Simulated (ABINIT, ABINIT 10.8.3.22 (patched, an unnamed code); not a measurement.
**Quasiparticle gap of CsCaH3 (Pm-3m) in ABINIT**

Aim: the G0W0 gap of CsCaH3 (Pm-3m) on LDA, step by step.

Main program and level: ABINIT 10.8.3.22 (patched build); LDA and many-body steps on it, plane waves.

This is a report of a sequence of runs, with most program output left out.

## 1. Starting point

It takes space group Pm-3m (No. 221, cubic). The conventional cell has a = 4.621 Å, b = 4.621 Å, c = 4.621 Å, α = 90.00°, β = 90.00°, γ = 90.00°. Cs has 12 H at 3.27 Å nearest. Nearest to Ca lie 6 H at 2.31 Å. Nearest to H lie 2 Ca at 2.31 Å and 8 H at 3.27 Å and 4 Cs at 3.27 Å. Farther neighbours are not listed.

The cell and positions are those that the Materials Project relaxed with its own functionals (PBE, PBE+U or r2SCAN), kept fixed. Spin-orbit coupling is left out unless a step names it.

## 2. Ground state

This step: ABINIT 10.8.3.22 (patched build); DFT, LDA, plane waves, norm-conserving pseudopotentials.

The ground-state density comes first.

run.abi

```
acell 3*1.0 Angstrom
rprim 
  4.621186000000 0.000000000000 0.000000000000
  0.000000000000 4.621186000000 0.000000000000
  0.000000000000 0.000000000000 4.621186000000
ntypat 3
znucl 55 20 1
natom 5
typat 1 2 3 3 3
xred 
  0.000000000000 0.000000000000 0.000000000000
  0.500000000000 0.500000000000 0.500000000000
  0.500000000000 0.000000000000 0.500000000000
  0.000000000000 0.500000000000 0.500000000000
  0.500000000000 0.500000000000 0.000000000000
pp_dirpath "pseudos"
pseudos "Cs.upf, Ca.upf, H.upf"
ecut 31
ngkpt 4 4 4
nshiftk 1
shiftk 0 0 0
kptopt 1
chksymbreak 0
nband 17
occopt 1
tolvrs 1e-10
nstep 60
prtwf 0
optforces 0
optstress 0
indata_prefix "in"
outdata_prefix "out"
tmpdata_prefix "tmp"
```

Started as:

```bash
$ abinit run.abi > log
```

Wall time 23 s (1 MPI rank of Arm Neoverse V2, shared host); peak memory 0.09 GiB.

Numbers from this step:

| Item | Value |
| --- | --- |
| total energy | -1739.2218 eV |
| gap | 2.810 eV |
| k of the valence top | 0.5, 0.5, 0 |
| k of the conduction bottom | 0.5, 0.5, 0 |
| least direct gap | 2.810 eV |

The gap is direct, at (0.500, 0.500, 0.000).

## 3. Bands along the symmetry lines

Levels along a band path, at the cheap level, show where the edges lie and whether the meshes to come will hold them.

run.abi

```
acell 3*1.0 Angstrom
rprim 
  4.621186000000 0.000000000000 0.000000000000
  0.000000000000 4.621186000000 0.000000000000
  0.000000000000 0.000000000000 4.621186000000
ntypat 3
znucl 55 20 1
natom 5
typat 1 2 3 3 3
xred 
  0.000000000000 0.000000000000 0.000000000000
  0.500000000000 0.500000000000 0.500000000000
  0.500000000000 0.000000000000 0.500000000000
  0.000000000000 0.500000000000 0.500000000000
  0.500000000000 0.500000000000 0.000000000000
pp_dirpath "pseudos"
pseudos "Cs.upf, Ca.upf, H.upf"
ecut 31
iscf -2
irdden 1
kptopt 0
nkpt 50
kpt 
  0.00000000 0.00000000 0.00000000
  0.00000000 0.06250000 0.00000000
  0.00000000 0.12500000 0.00000000
  0.00000000 0.18750000 0.00000000
  0.00000000 0.25000000 0.00000000
  0.00000000 0.31250000 0.00000000
  0.00000000 0.37500000 0.00000000
  0.00000000 0.43750000 0.00000000
  0.00000000 0.50000000 0.00000000
  0.06250000 0.50000000 0.00000000
  0.12500000 0.50000000 0.00000000
  0.18750000 0.50000000 0.00000000
  0.25000000 0.50000000 0.00000000
  0.31250000 0.50000000 0.00000000
  0.37500000 0.50000000 0.00000000
  0.43750000 0.50000000 0.00000000
  0.50000000 0.50000000 0.00000000
  0.43750000 0.43750000 0.00000000
  0.37500000 0.37500000 0.00000000
  0.31250000 0.31250000 0.00000000
  0.25000000 0.25000000 0.00000000
  0.18750000 0.18750000 0.00000000
  0.12500000 0.12500000 0.00000000
  0.06250000 0.06250000 0.00000000
  0.00000000 0.00000000 0.00000000
  0.06250000 0.06250000 0.06250000
  0.12500000 0.12500000 0.12500000
  0.18750000 0.18750000 0.18750000
  0.25000000 0.25000000 0.25000000
  0.31250000 0.31250000 0.31250000
  0.37500000 0.37500000 0.37500000
  0.43750000 0.43750000 0.43750000
  0.50000000 0.50000000 0.50000000
  0.43750000 0.50000000 0.43750000
  0.37500000 0.50000000 0.37500000
  0.31250000 0.50000000 0.31250000
  0.25000000 0.50000000 0.25000000
  0.18750000 0.50000000 0.18750000
  0.12500000 0.50000000 0.12500000
  0.06250000 0.50000000 0.06250000
  0.00000000 0.50000000 0.00000000
  0.50000000 0.50000000 0.50000000
  0.50000000 0.50000000 0.43750000
  0.50000000 0.50000000 0.37500000
  0.50000000 0.50000000 0.31250000
  0.50000000 0.50000000 0.25000000
  0.50000000 0.50000000 0.18750000
  0.50000000 0.50000000 0.12500000
  0.50000000 0.50000000 0.06250000
  0.50000000 0.50000000 0.00000000
istwfk *1
nband 18
nbdbuf 2
tolwfr 1e-08
nstep 40
prtwf 0
prtvol 0
indata_prefix "in"
outdata_prefix "out"
tmpdata_prefix "tmp"
```

Started as:

```bash
$ abinit run.abi > log
```

The job ended after 94 s (1 MPI rank; peak memory 0.14 GiB).

This step gave:

```
gap                        : 2.810 eV
k of the valence top       : 0.5, 0.5, 0
k of the conduction bottom : 0.5, 0.5, 0
least direct gap           : 2.810 eV
```

The gap is 2.810 eV, as in the run before at this level.

Electronic bands along the path, in eV, zero at the top of the highest filled band:

```
    point  band 8  band 9  band 10  band 11  band 12  band 13  band 14  band 15
        Γ   -6.86   -2.81    -0.67    -0.67     5.36     5.36     5.36     6.32
  halfway   -6.84   -2.21    -0.54    -0.54     5.19     5.19     5.40     5.52
        X   -6.83   -1.24    -0.88    -0.40     4.71     5.14     5.14     5.40
  halfway   -6.80   -1.29    -0.47    -0.32     3.65     4.57     4.63     5.17
        M   -6.78   -1.49     0.00     0.00     2.81     4.23     4.23     5.03
  halfway   -6.82   -1.78    -0.56    -0.32     4.20     4.73     5.09     5.15
        Γ   -6.86   -2.81    -0.67    -0.67     5.36     5.36     5.36     6.32
  halfway   -7.03   -1.44    -0.42    -0.42     3.83     4.47     4.47     6.14
        R   -7.16   -0.60    -0.60    -0.60     4.46     4.46     4.46     4.77
  halfway   -7.00   -1.05    -0.52    -0.36     3.67     4.36     4.42     5.54
        X   -6.83   -1.24    -0.88    -0.40     4.71     5.14     5.14     5.40
jump to R   -7.16   -0.60    -0.60    -0.60     4.46     4.46     4.46     4.77
  halfway   -6.98   -1.10    -0.32    -0.32     3.59     4.37     4.37     5.12
        M   -6.78   -1.49     0.00     0.00     2.81     4.23     4.23     5.03
```

## 4. Empty states on the mesh, 2×2×2 mesh, 63 bands

The sums over transitions need many empty states on a uniform mesh; this step solves for them.

run.abi

```
acell 3*1.0 Angstrom
rprim 
  4.621186000000 0.000000000000 0.000000000000
  0.000000000000 4.621186000000 0.000000000000
  0.000000000000 0.000000000000 4.621186000000
ntypat 3
znucl 55 20 1
natom 5
typat 1 2 3 3 3
xred 
  0.000000000000 0.000000000000 0.000000000000
  0.500000000000 0.500000000000 0.500000000000
  0.500000000000 0.000000000000 0.500000000000
  0.000000000000 0.500000000000 0.500000000000
  0.500000000000 0.500000000000 0.000000000000
pp_dirpath "pseudos"
pseudos "Cs.upf, Ca.upf, H.upf"
ecut 31
ngkpt 2 2 2
nshiftk 1
shiftk 0 0 0
kptopt 1
chksymbreak 0
iscf -2
irdden 1
istwfk *1
nband 63
nbdbuf 4
tolwfr 1e-09
nstep 60
prtvol 0
indata_prefix "in"
outdata_prefix "out"
tmpdata_prefix "tmp"
```

Started as:

```bash
$ abinit run.abi > log
```

Run time: 38 s. Hardware: 1 MPI rank; peak memory 0.09 GiB.

Numbers from this step:

```
gap                                                           : 2.810 eV
k of the valence top                                          : 0.5, 0.5, 0
k of the conduction bottom                                    : 0.5, 0.5, 0
least direct gap                                              : 2.810 eV
k points computed                                             : 4
lowest point of the top converged band, above the valence top : 27.24 eV
```

On this mesh the gap is 2.810 eV.

## 5. Screening, 2×2×2 mesh, 59 bands, screening to 98 eV

The RPA dielectric matrix is built and inverted for each q.

This step: RPA screening on LDA, plane waves, norm-conserving pseudopotentials.

run.abi, as its differences from that of step 4:

```diff
@@ -23,10 +23,11 @@
 chksymbreak 0
-iscf -2
-irdden 1
 istwfk *1
-nband 63
-nbdbuf 4
-tolwfr 1e-09
-nstep 60
-prtvol 0
+occopt 1
+irdwfk 1
+optdriver 3
+nband 59
+ecuteps 3.6
+inclvkb 2
+awtr 1
+symchi 1
 indata_prefix "in"
```

Started as:

```bash
$ abinit run.abi > log
```

Elapsed: 11 s, on 1 MPI rank; peak memory 0.24 GiB.

This step gave:

- ε∞ with local fields, on this mesh, along the program's q direction: 4.326
- the same without local fields: 4.889
- plasma frequency: 17.53 eV
- plane waves in the screening matrix: 203

Local fields lower ε∞ by 12 %. On a Γ-centred mesh this coarse the value itself is usually too large, while a short band sum pulls it down.

## 6. Self-energy, 2×2×2 mesh, 59 bands, screening to 98 eV

The self-energy is evaluated for the states that the input lists, and the levels follow from it, in one-shot runs by the linearised quasiparticle equation.

This step: G0W0 on LDA, plane waves, norm-conserving pseudopotentials.

run.abi, as its differences from that of step 5:

```diff
@@ -26,8 +26,17 @@
 irdwfk 1
-optdriver 3
+optdriver 4
 nband 59
+gwcalctyp 0
+ecutsigx 31
+symsigma 1
+nkptgw 2
+kptgw 
+  0.5000000000 0.5000000000 0.0000000000
+  0.0000000000 0.0000000000 0.0000000000
+bdgw 
+  10 14
+  10 14
 ecuteps 3.6
-inclvkb 2
-awtr 1
-symchi 1
+irdscr 1
+ppmodel 1
 indata_prefix "in"
```

Started as:

```bash
$ abinit run.abi > log
```

Run time: 8 s. Hardware: 1 MPI rank; peak memory 0.22 GiB.

Numbers from this step:

* G0W0 gap on the points computed: 5.056 eV
* starting gap on the mesh: 2.810 eV
* k of the valence top: 0.5, 0.5, 0
* k of the conduction bottom: 0.5, 0.5, 0
* Z at the valence top: 0.782
* Z at the conduction bottom: 0.822
* least direct G0W0 gap on the computed points: 5.056 eV

The gap on the mesh goes from 2.81 eV to 5.06 eV, a correction of +2.25 eV.

Limits: finite bands, cutoff and mesh; no spin-orbit coupling; coarse k mesh. v1 is the top filled band, c1 the lowest empty one. Levels before and after the correction, in eV, zero at the valence-band top of each column:

```csv
,conduction bottom,valence top
Kohn-Sham,2.81,0.00
G0W0,5.06,0.00
```

```
                       level  energy (eV)
Kohn-Sham  (0.5 0.5 0) v2-v1        0.000
Kohn-Sham     (0.5 0.5 0) c1        2.810
Kohn-Sham  (0.5 0.5 0) c2-c3        4.233
     G0W0  (0.5 0.5 0) v2-v1        0.000
     G0W0     (0.5 0.5 0) c1        5.056
     G0W0  (0.5 0.5 0) c2-c3        6.999
```

## 7. Where the time went

Times are wall times on 1 MPI rank of Arm Neoverse V2, shared host, good to a factor of about two.

```csv
step,time,share,memory (GiB)
ground state,23 s,13 %,0.09
bands along the symmetry lines,94 s,54 %,0.14
empty states on the mesh,38 s,22 %,0.09
screening,11 s,6 %,0.24
self-energy,8 s,5 %,0.22
```

## 8. Outcome

| Item | Value |
| --- | --- |
| LDA gap | 2.81 eV, direct |
| G0W0 gap on the mesh | 5.06 eV |
| GW settings | 2×2×2 mesh, 59 bands, screening to 98 eV, Godby-Needs plasmon pole |
| known limits | not at the basis limit; no spin-orbit coupling; coarse k mesh |

G0W0 moves the gap on the mesh from 2.81 eV to 5.06 eV (+2.25 eV), with Z of 0.78 and 0.82 at the edges. Local fields lower the RPA ε∞ on this mesh from 4.89 to 4.33; a Γ-centred mesh this coarse tends to raise both, most where the direct gap is narrow, while a short band sum lowers them. Only 2 of the mesh's irreducible points were corrected, so a valley elsewhere could overtake. The dearest step here is «bands along the symmetry lines». Bands and cutoff are finite, so the gap is not at the basis limit. The miss can reach some tenths of an eV and take either sign; the mesh is an error of its own. In the G0W0 run levels were corrected at 2 k points alone, so a gap called «on the mesh» is the least over those, and an edge elsewhere would be missed. The 2×2×2 mesh is coarse for this cell, which bears on the long-range parts of exchange and screening. This is the ideal cubic cell; many perovskites, halides above all, are cubic only on average, and local tilts or off-centring can widen the gap. The many-body steps are scalar-relativistic: spin-orbit coupling is not in them.

[Paths, hosts, dates, memory and timing lines, banners, echoed tables and standing remarks are left out of the program output.]

[Logs are printed without paths, hosts, clocks, repeated set-up lines and the standing remarks that a program may print on its own settings, such as how far it seeks lower states.]

[Runs of the session that timed out or met a known fault of the program may be left out.]

[Hosts, paths, dates, database ids (printed as entryN), source tags and the programs' standing remarks are cut or masked in the printed files.]

[G0W0 gaps are taken among the corrected bands and points alone; a level outside them can change the order at an edge.]

[Where the unnamed code stands beside ABINIT at settings called matched, ABINIT's density can come from a denser mesh and the files from another edition; pairs whose starting gaps differed by over 0.03 eV were left out, so agreement reads better than it is.]
